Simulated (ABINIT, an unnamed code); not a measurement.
# A GW run on Sr2GaSbO6 (Fm-3m) in ABINIT, with inputs changed

What do changed inputs do to GW on Sr2GaSbO6 (Fm-3m)?

Main program and level: ABINIT 10.8.3; LDA and many-body steps on it, plane waves.

Report form: the programs' logs are mostly left out.

## (1) Starting point

It takes space group Fm-3m (No. 225, cubic). The conventional cell has a = 7.977 Å, b = 7.977 Å, c = 7.977 Å, α = 90.00°, β = 90.00°, γ = 90.00°. Nearest to Sr lie 12 O at 2.82 Å. Nearest to Ga lie 6 O at 2.00 Å. Nearest to Sb lie 6 O at 1.99 Å. Nearest to O lie 1 Sb at 1.99 Å and 1 Ga at 2.00 Å and 4 Sr at 2.82 Å. Farther neighbours and most contacts between anions are not listed.

Coordinates:

```cif
data_structure
_symmetry_space_group_name_H-M 'Fm-3m'
_symmetry_Int_Tables_number 225
_cell_length_a 7.9774
_cell_length_b 7.9774
_cell_length_c 7.9774
_cell_angle_alpha 90.000
_cell_angle_beta 90.000
_cell_angle_gamma 90.000
_cell_volume 507.68
loop_
_atom_site_label
_atom_site_type_symbol
_atom_site_symmetry_multiplicity
_atom_site_Wyckoff_symbol
_atom_site_fract_x
_atom_site_fract_y
_atom_site_fract_z
_atom_site_occupancy
Sr1 Sr 8 c 0.25000 0.75000 0.75000 1
Ga1 Ga 4 a 0.00000 0.00000 0.00000 1
Sb1 Sb 4 b 0.50000 0.00000 0.00000 1
O1 O 24 e 0.50000 0.24989 0.00000 1
```

The cell and positions are those that the Materials Project relaxed with its own functionals (PBE, PBE+U or r2SCAN), kept fixed. Spin-orbit coupling is left out unless a step names it.

## (2) Screening, 2×2×2 mesh, 134 bands, screening to 114.3 eV

This step: ABINIT 10.8.3; RPA screening on LDA, plane waves, norm-conserving pseudopotentials.

The RPA dielectric matrix is built and inverted for each q.

Input file run.abi:

```
acell 3*1.0 Angstrom
rprim 
  -0.000000000000 3.988719000000 3.988719000000
  3.988719000000 0.000000000000 3.988719000000
  3.988719000000 3.988719000000 0.000000000000
ntypat 4
znucl 38 31 51 8
natom 10
typat 1 1 2 3 4 4 4 4 4 4
xred 
  0.250000000000 0.250000000000 0.250000000000
  0.750000000000 0.750000000000 0.750000000000
  0.000000000000 0.000000000000 0.000000000000
  0.500000000000 0.500000000000 0.500000000000
  0.749888000000 0.250112000000 0.749888000000
  0.250112000000 0.250112000000 0.749888000000
  0.749888000000 0.749888000000 0.250112000000
  0.749888000000 0.250112000000 0.250112000000
  0.250112000000 0.749888000000 0.250112000000
  0.250112000000 0.749888000000 0.749888000000
pp_dirpath "pseudos"
pseudos "Sr.upf, Ga.upf, Sb.upf, O.upf"
ecut 45
ngkpt 2 2 2
nshiftk 1
shiftk 0 0 0
kptopt 1
chksymbreak 0
istwfk *1
occopt 1
irdwfk 1
optdriver 3
nband 134
ecuteps 4.2
inclvkb 2
awtr 1
symchi 1
indata_prefix "in"
outdata_prefix "out"
tmpdata_prefix "tmp"
```

The run is started by

```sh
$ OMP_NUM_THREADS=1 mpirun -n 4 abinit run.abi > log
```

Run time: 3.1 min. Hardware: 4 MPI ranks of Arm Neoverse N1, shared host; peak memory 2.4 GiB.

Numbers from this step:

```yaml
eps_infinity_with_local_fields_on_this_mesh_along_the_program_s_q_direction: 9.405
the_same_without_local_fields: 10.03
plasma_frequency: 32.96 eV
plane_waves_in_the_screening_matrix: 339
```

Local fields lower ε∞ by 6 %. On a Γ-centred mesh this coarse the value itself is usually too large, while a short band sum pulls it down.

## (3) Base

The self-energy is evaluated for the states that the input lists, and the levels follow from it, in one-shot runs by the linearised quasiparticle equation.

This step: G0W0 on LDA, plane waves, norm-conserving pseudopotentials.

Changes to run.abi since step 2:

```diff
@@ -31,8 +31,15 @@
 irdwfk 1
-optdriver 3
+optdriver 4
 nband 134
+gwcalctyp 0
+ecutsigx 45
+symsigma 1
+nkptgw 1
+kptgw 
+  0.0000000000 0.0000000000 0.0000000000
+bdgw 
+  48 53
 ecuteps 4.2
-inclvkb 2
-awtr 1
-symchi 1
+irdscr 1
+ppmodel 1
 indata_prefix "in"
```

The job ended after 25 s (4 MPI ranks; peak memory 2.2 GiB; 95 s of CPU time).

Numbers from this step:

* G0W0 gap on the points computed: 2.428 eV
* starting gap on the mesh: 0.5595 eV
* k of the valence top: 0, 0, 0
* k of the conduction bottom: 0, 0, 0
* Z at the valence top: 0.783
* Z at the conduction bottom: 0.832
* least direct G0W0 gap on the computed points: 2.428 eV

The gap on the mesh goes from 0.56 eV to 2.43 eV, a correction of +1.87 eV.

## (4) Exchange cutoff

Changes to run.abi since step 3:

```diff
@@ -34,3 +34,3 @@
 gwcalctyp 0
-ecutsigx 45
+ecutsigx 13.5
 symsigma 1
```

Wall time 23 s (4 MPI ranks); peak memory 1.6 GiB; 91 s of CPU time.

Numbers from this step:

```
G0W0 gap on the points computed              : 2.691 eV
starting gap on the mesh                     : 0.5595 eV
k of the valence top                         : 0, 0, 0
k of the conduction bottom                   : 0, 0, 0
Z at the valence top                         : 0.783
Z at the conduction bottom                   : 0.832
least direct G0W0 gap on the computed points : 2.691 eV
```

## (5) Contour deformation on a plasmon-pole file

Changes to run.abi since step 4:

```diff
@@ -33,4 +33,4 @@
 nband 134
-gwcalctyp 0
-ecutsigx 13.5
+gwcalctyp 2
+ecutsigx 45
 symsigma 1
@@ -43,3 +43,2 @@
 irdscr 1
-ppmodel 1
 indata_prefix "in"
```

Wall time 15 s (4 MPI ranks); peak memory 2.1 GiB.

The run stopped with an error after 15 s.

The fault put into this input: contour deformation on a plasmon-pole file.

## (6) Side by side

Times are wall times on 4 MPI ranks of Arm Neoverse N1, shared host, good to a factor of about two. A run's time includes the screening step that it read.

```tsv
run	mesh	bands	screening cutoff (eV)	DFT gap (eV)	gap on the mesh (eV)	direct (eV)	ε∞ used	time
base	2×2×2	134	114.3	0.559	2.428	2.428	9.40	3.5 min
exchange cutoff	2×2×2	134	114.3	0.559	2.691	2.691	9.40	3.5 min
```

## (7) Summary of results

- base: 2.428 eV
- exchange cutoff: 2.691 eV
- known limits: not at the basis limit; no spin-orbit coupling; coarse k mesh

What this shows: Exchange cutoff: +0.263 eV against base (keys changed: ecutsigx). Bands and cutoff are finite, so the gap is not at the basis limit. The miss can reach some tenths of an eV and take either sign; the mesh is an error of its own. In the G0W0 runs levels were corrected at 1 k point alone, so a gap called «on the mesh» is the least over those, and an edge elsewhere would be missed. The 2×2×2 mesh is coarse for this cell, which bears on the long-range parts of exchange and screening. The many-body steps are scalar-relativistic: spin-orbit coupling is not in them.

[Paths, hosts, dates, memory and timing lines, banners, echoed tables and standing remarks are left out of the program output.]

[Logs are printed without paths, hosts, clocks, repeated set-up lines and the standing remarks that a program may print on its own settings, such as how far it seeks lower states.]

[Runs of the session that timed out or met a known fault of the program may be left out.]

[Hosts, paths, dates, database ids (printed as entryN), source tags and the programs' standing remarks are cut or masked in the printed files.]

[G0W0 gaps are taken among the corrected bands and points alone; a level outside them can change the order at an edge.]

[Where the unnamed code stands beside ABINIT at settings called matched, ABINIT's density can come from a denser mesh and the files from another edition; pairs whose starting gaps differed by over 0.03 eV were left out, so agreement reads better than it is.]
